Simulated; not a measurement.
# TlCl (Fm-3m): a volume series of phonon spectra, part 4 of 5

Which modes of TlCl drive its thermal expansion? The starting cell is a computed one from a database.

DFT LDA, scalar-relativistic, plane waves, PAW.

So far, highest frequency (cm⁻¹): step 6 (lattice dynamics at this volume, V/V0 1) 167.

## Step 8: Lattice dynamics at this volume, V/V0 1.015

The same q-mesh and k-mesh are kept at every volume, so that much of their error can cancel in the differences.

The input, input.yaml:

```yaml
crystal:
  lattice:
    - [0.0, 3.1138468997, 3.1138468997]
    - [3.1138468997, 0.0, 3.1138468997]
    - [3.1138468997, 3.1138468997, 0.0]
  atoms:
    - { symbol: Tl, position: [0.0, 0.0, 0.0] }
    - { symbol: Cl, position: [0.5, 0.5, 0.5] }
kpoints:
  mp_grid: { grid: [8, 8, 8] }
hamiltonian:
  xc: lda
scf:
  occupations: { method: fixed }
output:
  eigenvalues: true
phonons:
  method: dfpt
  dielectric: true
  rigid_motions: translations
  qmesh: [4, 4, 4]
  temperatures: { t_max: 1000, t_step: 50 }
  qpath:
    path:
      - [[0.0, 0.0, 0.0], [0.5, 0.0, 0.5], [0.625, 0.25, 0.625]]
      - [[0.375, 0.375, 0.75], [0.0, 0.0, 0.0], [0.5, 0.5, 0.5], [0.5, 0.25, 0.75], [0.5, 0.0, 0.5]]
    npoints: 10
```

Command:

```console
$ dft run input.yaml --threads 2 --pin off --max-ram 5120MiB --backend cpu --events-out ev --progress --plain --runs-dir out
```

Numbers of over 12 decimals in the logs are rounded to 6 here.

The program printed:

```text
[...]
Crystal: 2 atoms, lattice volume = 60.384 Å³
Basis set: ecut = 420 eV, 1243 PW (Γ), exchange–correlation on 60×60×60 points (8 copies of the dense FFT grid, shifted against one another)
Bands: 14, of which v1, the nominal top of the filled ones, is band 10 counted from 1 (9 counted from 0)
Symmetry: 48 space group operations
k-points: 59 of 512 (irreducible under 8 space group operations, time reversal used)
[...]
163.41      1             2.8009
--- Phonons (arbitrary-q DFPT): 8 irreducible q on the 4×4×4 mesh ---
[...]
interpolated dispersion: 63 rows × 6 modes
[...]
zero-point energy: 0.027778 eV/cell   skipped modes (ω ≤ 0): 3   left out of the sums: 6.25e-5 of the cell's modes: C_V's classical limit lies that fraction below 3 k_B per atom; for a crystal, a wire or a layer, F and S can be off by more, and a phonons.interpolated_qmesh denser along its periods is the remedy for the sampling
[key lines of the parts left out:]
SCF converged after 7 iterations
Free energy (F): -12192.403299 eV
Fermi energy:    4.704965 eV
```

Elapsed: 3.2 min, on 2 threads of Arm Neoverse V2, shared host; peak memory 1.1 GiB.

LO-TO term included. Phonon branches along the path, in cm⁻¹:

```csv
point,branch 1,branch 2,branch 3,branch 4,branch 5,branch 6
Γ,0,0,0,85,85,163
halfway,14,14,56,84,84,143
X,10,16,16,64,76,76
halfway,22,25,30,67,83,93
U,29,34,47,72,99,123
jump to K,29,34,47,72,99,123
halfway,19,33,55,87,117,158
Γ,0,0,0,85,85,163
halfway,29,29,47,107,107,164
L,36,36,70,124,124,161
halfway,36,38,58,103,110,146
W,22,22,49,72,72,135
halfway,20,24,39,68,78,110
X,10,16,16,64,76,76
```

The phonon branches as a text plot (rows in cm⁻¹):

```
    161 |****                   ********************
    154 |    **                *                    **
    147 |                   ***                       *
    140 |      *                                       **
    133 |                  *                             ***
    126 |       *                               ***         *
    120 |                ** *****             **   ***       *
    113 |                  *     *           *       **
    106 |        *      *                   *         *
     99 |                **       **       *           *      *
     92 |              *         ****    **            **
     85 |******** **   **      **   *****               *      *
     79 |        ******     ***                             *****
     72 |           *   ****                    ***      *****
     65 |            ***     **                *   ***        ***
     58 |      **          **  **             *       *
     51 |    **  *                           *         *****
     44 |   *     **     **      *          *               **
     38 |               *  *****  **       *   **********     *
     31 |  *        *  *****    **        * ***         *
     24 |              **   ***   ***    * *             *******
     17 | *    ********        *******   **                 *****
     10 |  ****      **             **  *                       *
      3 |**                          ***
         Γ           X  U|K            Γ         L        W     X
```

No mode is imaginary beyond numerical noise at the solved wavevectors. The highest zone-centre mode (no LO–TO term) moved by -5.3 % for a volume change of +1.5 %.

## Step 9: A cell at another volume, V/V0 0.985

Symmetry fixes every atom, so a single point at the scaled cell gives the energy and pressure of this member.

The cell differs from the one that the last finished run ended in (a 4.404 → 4.360 Å, b 4.404 → 4.360 Å, c 4.404 → 4.360 Å).

input.yaml, the sections that differ from step 8:

```yaml
crystal:
  lattice:
    - [0.0, 3.0828612929, 3.0828612929]
    - [3.0828612929, 0.0, 3.0828612929]
    - [3.0828612929, 3.0828612929, 0.0]
  atoms:
    - { symbol: Tl, position: [0.0, 0.0, 0.0] }
    - { symbol: Cl, position: [0.5, 0.5, 0.5] }
output:
  forces: true
  stress: true
  eigenvalues: true
# kpoints, hamiltonian, scf: as in step 8
# phonons: removed
```

The program printed:

```text
[...]
Crystal: 2 atoms, lattice volume = 58.599 Å³
Basis set: ecut = 420 eV, 1139 PW (Γ)
Bands: 14, of which v1, the nominal top of the filled ones, is band 10 counted from 1 (9 counted from 0)
Symmetry: 48 space group operations
[...]
k-points: 29 of 512
[...]
P = ⅓ Tr σ = 0.4576 GPa (4.576 kbar)
--- Band table (eV; the first three rows and the last of 29) ---
  k-point 0: bands = [... 6 lower, 0.6386, 2.5909, 2.5909, 2.5909, 12.1514, 12.1514, 12.1514, 13.5106]
  k-point 1: bands = [... 6 lower, 0.2933, 2.6276, 2.6276, 3.0184, 10.7256, 11.4605, 11.4605, 13.4081]
  k-point 2: bands = [... 6 lower, -0.2781, 2.7203, 2.7203, 3.8374, 8.9024, 10.4284, 10.4284, 13.3636]
  k-point 28: bands = [... 6 lower, 0.2540, 1.4993, 1.4993, 3.9102, 9.1372, 9.8931, 9.8931, 14.6677]
[key lines of the parts left out:]
SCF converged after 6 iterations
Free energy (F): -12192.403246 eV
Fermi energy:    5.144564 eV
```

It took 0.74 s on 2 threads; peak memory 0.29 GiB.

The run ends at a pressure of 0.46 GPa.

## Step 10: Phonons, V/V0 0.985

The same q-mesh and k-mesh are kept at every volume, so that much of their error can cancel in the differences.

input.yaml, the sections that differ from step 9:

```yaml
output:
  eigenvalues: true
phonons:
  method: dfpt
  dielectric: true
  rigid_motions: translations
  qmesh: [4, 4, 4]
  temperatures: { t_max: 1000, t_step: 50 }
  qpath:
    path:
      - [[0.0, 0.0, 0.0], [0.5, 0.0, 0.5], [0.625, 0.25, 0.625]]
      - [[0.375, 0.375, 0.75], [0.0, 0.0, 0.0], [0.5, 0.5, 0.5], [0.5, 0.25, 0.75], [0.5, 0.0, 0.5]]
    npoints: 10
# crystal, kpoints, hamiltonian, scf: as in step 9
```

The program printed:

```text
[...]
Crystal: 2 atoms, lattice volume = 58.599 Å³
Basis set: ecut = 420 eV, 1139 PW (Γ), exchange–correlation on 60×60×60 points (8 copies of the dense FFT grid, shifted against one another)
Bands: 14, of which v1, the nominal top of the filled ones, is band 10 counted from 1 (9 counted from 0)
Symmetry: 48 space group operations
k-points: 59 of 512 (irreducible under 8 space group operations, time reversal used)
[...]
optical modes at Γ + LO–TO along q̂ = [0.0000, 1.0000, 0.0000]:
      ω (cm⁻¹)  modes    IR ((D/Å)²/amu)
         94.16      2             5.7522
        169.38      1             2.8761
  optical modes at Γ + LO–TO along q̂ = [0.0000, 0.0000, 1.0000]:
      ω (cm⁻¹)  modes    IR ((D/Å)²/amu)
         94.16      2             5.7522
        169.38      1             2.8761
--- Phonons (arbitrary-q DFPT): 8 irreducible q on the 4×4×4 mesh ---
[...]
interpolated dispersion: 63 rows × 6 modes
[...]
[key lines of the parts left out:]
SCF converged after 7 iterations
Free energy (F): -12192.403247 eV
Fermi energy:    5.144538 eV
```

Run time: 2.9 min. Hardware: 2 threads; peak memory 1.1 GiB; 5.7 min of CPU time.

LO-TO term included. The phonon branches at the labelled points (cm⁻¹):

```csv
point,branch 1,branch 2,branch 3,branch 4,branch 5,branch 6
Γ,0,0,0,94,94,169
halfway,11,11,60,94,94,149
X,-23,6,6,75,87,87
halfway,-9,23,29,78,93,103
U,21,35,48,83,108,131
jump to K,21,35,48,83,108,131
halfway,16,37,58,97,126,165
Γ,0,0,0,94,94,169
halfway,31,31,49,116,116,171
L,40,40,73,133,133,168
halfway,38,40,60,112,118,154
W,9,9,52,83,83,143
halfway,7,12,40,79,88,119
X,-23,6,6,75,87,87
```

The phonon branches as a text plot (rows in cm⁻¹):

```
    167 |****                   ********************
    159 |    **              ***                    **
    151 |      *            *                         ***
    142 |                  *                             ***
    134 |       *         *                    *****        *
    126 |                *  *****             *    ***       *
    118 |        *         *     *          **       **
    110 |               * *       **       *          **      *
    102 |              ***       ****    **            **
     94 |***********   *       **   *****               *      *
     86 |         *****  ******                          ********
     78 |           *****                                  ******
     70 |                                      ******
     62 |      **           *****             *      **
     54 |    **  *         *     *           *         *****
     46 |   *     **     **                 *               **
     37 |               * ******* **       * ************     *
     29 |  *           ***       ****     ***           *
     21 |           *  * ****       *    **                    *
     13 | **********  * *    *********  **               * **** *
      5 | *         **               *  *                 **   **
     -3 |*                            **
    -11 |              *                                      *
    -19 |            **                                        **
         Γ           X  U|K            Γ         L        W     X
```

The lowest solved frequency is -23.1 cm⁻¹, so the cell is unstable here and gives no valid free energy. The highest zone-centre mode (no LO–TO term) moved by +5.4 % for a volume change of -1.5 %.

## Step 11: Single point at a scaled cell, V/V0 1.03

Symmetry fixes every atom, so a single point at the scaled cell gives the energy and pressure of this member.

The cell differs from the one that the last finished run ended in (a 4.360 → 4.425 Å, b 4.360 → 4.425 Å, c 4.360 → 4.425 Å).

input.yaml, the sections that differ from step 10:

```yaml
crystal:
  lattice:
    - [0.0, 3.129111099, 3.129111099]
    - [3.129111099, 0.0, 3.129111099]
    - [3.129111099, 3.129111099, 0.0]
  atoms:
    - { symbol: Tl, position: [0.0, 0.0, 0.0] }
    - { symbol: Cl, position: [0.5, 0.5, 0.5] }
output:
  forces: true
  stress: true
  eigenvalues: true
# kpoints, hamiltonian, scf: as in step 10
# phonons: removed
```

The program printed:

```text
[...]
Crystal: 2 atoms, lattice volume = 61.276 Å³
Basis set: ecut = 420 eV, 1243 PW (Γ)
Bands: 14, of which v1, the nominal top of the filled ones, is band 10 counted from 1 (9 counted from 0)
Symmetry: 48 space group operations
[...]
k-points: 29 of 512
[...]
P = ⅓ Tr σ = -0.8074 GPa (-8.074 kbar)
--- Band table (eV; the first three rows and the last of 29) ---
  k-point 0: bands = [... 6 lower, 0.1222, 2.2172, 2.2172, 2.2172, 11.4237, 11.4237, 11.4237, 12.9932]
  k-point 1: bands = [... 6 lower, -0.1622, 2.2486, 2.2486, 2.5817, 10.0862, 10.8058, 10.8058, 12.8453]
  k-point 2: bands = [... 6 lower, -0.6581, 2.3280, 2.3280, 3.3168, 8.3327, 9.8463, 9.8463, 12.7823]
  k-point 28: bands = [... 6 lower, -0.1458, 1.2002, 1.2002, 3.3756, 8.5778, 9.2979, 9.2979, 14.0441]
[key lines of the parts left out:]
SCF converged after 6 iterations
Free energy (F): -12192.399862 eV
Fermi energy:    4.496339 eV
```

Wall time 0.87 s (2 threads); peak memory 0.29 GiB.

The run ends at a pressure of -0.81 GPa.

## Step 12: Lattice dynamics at this volume, V/V0 1.03

The same q-mesh and k-mesh are kept at every volume, so that much of their error can cancel in the differences.

input.yaml, the sections that differ from step 11:

```yaml
output:
  eigenvalues: true
phonons:
  method: dfpt
  dielectric: true
  rigid_motions: translations
  qmesh: [4, 4, 4]
  temperatures: { t_max: 1000, t_step: 50 }
  qpath:
    path:
      - [[0.0, 0.0, 0.0], [0.5, 0.0, 0.5], [0.625, 0.25, 0.625]]
      - [[0.375, 0.375, 0.75], [0.0, 0.0, 0.0], [0.5, 0.5, 0.5], [0.5, 0.25, 0.75], [0.5, 0.0, 0.5]]
    npoints: 10
# crystal, kpoints, hamiltonian, scf: as in step 11
```

The program printed:

```text
[...]
Crystal: 2 atoms, lattice volume = 61.276 Å³
Basis set: ecut = 420 eV, 1243 PW (Γ), exchange–correlation on 60×60×60 points (8 copies of the dense FFT grid, shifted against one another)
Bands: 14, of which v1, the nominal top of the filled ones, is band 10 counted from 1 (9 counted from 0)
Symmetry: 48 space group operations
k-points: 59 of 512 (irreducible under 8 space group operations, time reversal used)
[...]
optical modes at Γ + LO–TO along q̂ = [0.0000, 1.0000, 0.0000]:
      ω (cm⁻¹)  modes    IR ((D/Å)²/amu)
         79.80      2             5.5306
        160.51      1             2.7653
  optical modes at Γ + LO–TO along q̂ = [0.0000, 0.0000, 1.0000]:
      ω (cm⁻¹)  modes    IR ((D/Å)²/amu)
         79.80      2             5.5306
        160.51      1             2.7653
--- Phonons (arbitrary-q DFPT): 8 irreducible q on the 4×4×4 mesh ---
[...]
interpolated dispersion: 63 rows × 6 modes
[...]
[key lines of the parts left out:]
SCF converged after 7 iterations
Free energy (F): -12192.399863 eV
Fermi energy:    4.496283 eV
```

Run time: 3.2 min. Hardware: 2 threads; peak memory 1.1 GiB; 6.4 min of CPU time.

LO-TO term included. Phonon branches along the path, in cm⁻¹:

```csv
point,branch 1,branch 2,branch 3,branch 4,branch 5,branch 6
Γ,0,0,0,80,80,160
halfway,16,16,54,79,79,140
X,18,18,19,58,71,71
halfway,26,27,31,61,78,89
U,32,33,46,67,95,119
jump to K,32,33,46,67,95,119
halfway,20,31,54,82,113,155
Γ,0,0,0,80,80,160
halfway,27,27,46,103,103,161
L,35,35,68,120,120,157
halfway,35,37,57,99,105,143
W,25,25,47,67,67,131
halfway,22,28,38,62,73,106
X,18,18,19,58,71,71
```

The phonon branches as a text plot (rows in cm⁻¹):

```
    158 |****                   ********************
    151 |    **                *                    *
    144 |                    **                      **
    138 |      *            *                          **
    131 |                  *                             ***
    124 |       *                                           *
    117 |                 *  ***               ******        *
    111 |                *  *   *            **     **
    104 |        *      *  *     *          *        **
     97 |                 *       **       *          **      *
     91 |              * *          *     *            *
     84 | *****   **    *       ******  **              *
     77 |*     *****  **     ***      **                       *
     70 |           ***    **                   ***      * ******
     64 |           *  ****  **                *   ***    *****
     57 |      **    **    **  **             *       *        **
     50 |    **  *                           *         *****
     44 |         **     **      *          *               **
     37 |   *           *  ****   **       *    *********     *
     30 |  *        *  ******  ***        * ****         *  ***
     23 |             **     ***  ***    * *              *******
     17 | *  **********         ******   **                    **
     10 |  **                       **  *
      3 |**                          ***
         Γ           X  U|K            Γ         L        W     X
```

No mode is imaginary beyond numerical noise at the solved wavevectors. The highest zone-centre mode (no LO–TO term) moved by -10.7 % for a volume change of +3.0 %.

## Step 13: Single point at a scaled cell, V/V0 0.97

Symmetry fixes every atom, so a single point at the scaled cell gives the energy and pressure of this member.

The cell differs from the one that the last finished run ended in (a 4.425 → 4.338 Å, b 4.425 → 4.338 Å, c 4.425 → 4.338 Å).

input.yaml, the sections that differ from step 12:

```yaml
crystal:
  lattice:
    - [0.0, 3.067132135, 3.067132135]
    - [3.067132135, 0.0, 3.067132135]
    - [3.067132135, 3.067132135, 0.0]
  atoms:
    - { symbol: Tl, position: [0.0, 0.0, 0.0] }
    - { symbol: Cl, position: [0.5, 0.5, 0.5] }
output:
  forces: true
  stress: true
  eigenvalues: true
  write_density: true
  write_potential: true
  elf: true
  volumetric_format: npy
# kpoints, hamiltonian, scf: as in step 12
# phonons: removed
```

The program printed:

```text
[...]
Crystal: 2 atoms, lattice volume = 57.707 Å³
Basis set: ecut = 420 eV, 1139 PW (Γ)
Bands: 14, of which v1, the nominal top of the filled ones, is band 10 counted from 1 (9 counted from 0)
Symmetry: 48 space group operations
[...]
k-points: 29 of 512
[...]
P = ⅓ Tr σ = 0.9604 GPa (9.604 kbar)
--- Band table (eV; the first three rows and the last of 29) ---
  k-point 0: bands = [... 6 lower, 0.8223, 2.7239, 2.7239, 2.7239, 12.4086, 12.4086, 12.4086, 13.6934]
  k-point 1: bands = [... 6 lower, 0.4538, 2.7626, 2.7626, 3.1754, 10.9502, 11.6907, 11.6907, 13.6080]
  k-point 2: bands = [... 6 lower, -0.1444, 2.8605, 2.8605, 4.0238, 9.1037, 10.6331, 10.6331, 13.5694]
  k-point 28: bands = [... 6 lower, 0.3939, 1.6058, 1.6058, 4.1016, 9.3351, 10.1028, 10.1028, 14.8887]
[key lines of the parts left out:]
SCF converged after 6 iterations
Free energy (F): -12192.399320 eV
Fermi energy:    5.376114 eV
```

The job ended after 0.97 s (2 threads; peak memory 0.29 GiB; 1.7 s of CPU time).

The run ends at a pressure of 0.96 GPa.

## Step 14: Phonons, V/V0 0.97

Phonons at this volume give one point of F(V, T); meshes stay fixed along the series.

input.yaml, the sections that differ from step 13:

```yaml
output:
  eigenvalues: true
phonons:
  method: dfpt
  dielectric: true
  rigid_motions: translations
  qmesh: [4, 4, 4]
  temperatures: { t_max: 1000, t_step: 50 }
  qpath:
    path:
      - [[0.0, 0.0, 0.0], [0.5, 0.0, 0.5], [0.625, 0.25, 0.625]]
      - [[0.375, 0.375, 0.75], [0.0, 0.0, 0.0], [0.5, 0.5, 0.5], [0.5, 0.25, 0.75], [0.5, 0.0, 0.5]]
    npoints: 10
# crystal, kpoints, hamiltonian, scf: as in step 13
```

The program printed:

```text
[...]
Crystal: 2 atoms, lattice volume = 57.707 Å³
Basis set: ecut = 420 eV, 1139 PW (Γ), exchange–correlation on 60×60×60 points (8 copies of the dense FFT grid, shifted against one another)
Bands: 14, of which v1, the nominal top of the filled ones, is band 10 counted from 1 (9 counted from 0)
Symmetry: 48 space group operations
k-points: 59 of 512 (irreducible under 8 space group operations, time reversal used)
[...]
optical modes at Γ + LO–TO along q̂ = [0.0000, 1.0000, 0.0000]:
      ω (cm⁻¹)  modes    IR ((D/Å)²/amu)
         98.96      2             5.8325
        172.45      1             2.9163
  optical modes at Γ + LO–TO along q̂ = [0.0000, 0.0000, 1.0000]:
      ω (cm⁻¹)  modes    IR ((D/Å)²/amu)
         98.96      2             5.8325
        172.45      1             2.9163
--- Phonons (arbitrary-q DFPT): 8 irreducible q on the 4×4×4 mesh ---
[...]
interpolated dispersion: 63 rows × 6 modes
[...]
[key lines of the parts left out:]
SCF converged after 7 iterations
Free energy (F): -12192.399321 eV
Fermi energy:    5.376092 eV
```

Wall time 2.9 min (2 threads); peak memory 1.1 GiB.

The lowest solved frequency is -30.0 cm⁻¹, so the cell is unstable here and gives no valid free energy. The highest zone-centre mode (no LO–TO term) moved by +10.7 % for a volume change of -3.0 %.

[end of part 4 of 5]

[Logs are printed without paths, hosts, clocks, repeated set-up lines and the standing remarks that a program may print on its own settings, such as how far it seeks lower states.]

[Hosts, paths, dates, database ids (printed as entryN), source tags and the programs' standing remarks are cut or masked in the printed files.]

[A step with changed settings may run another functional than the one named; its input shows which.]

[Of the runs on displaced cells, only some may be shown.]
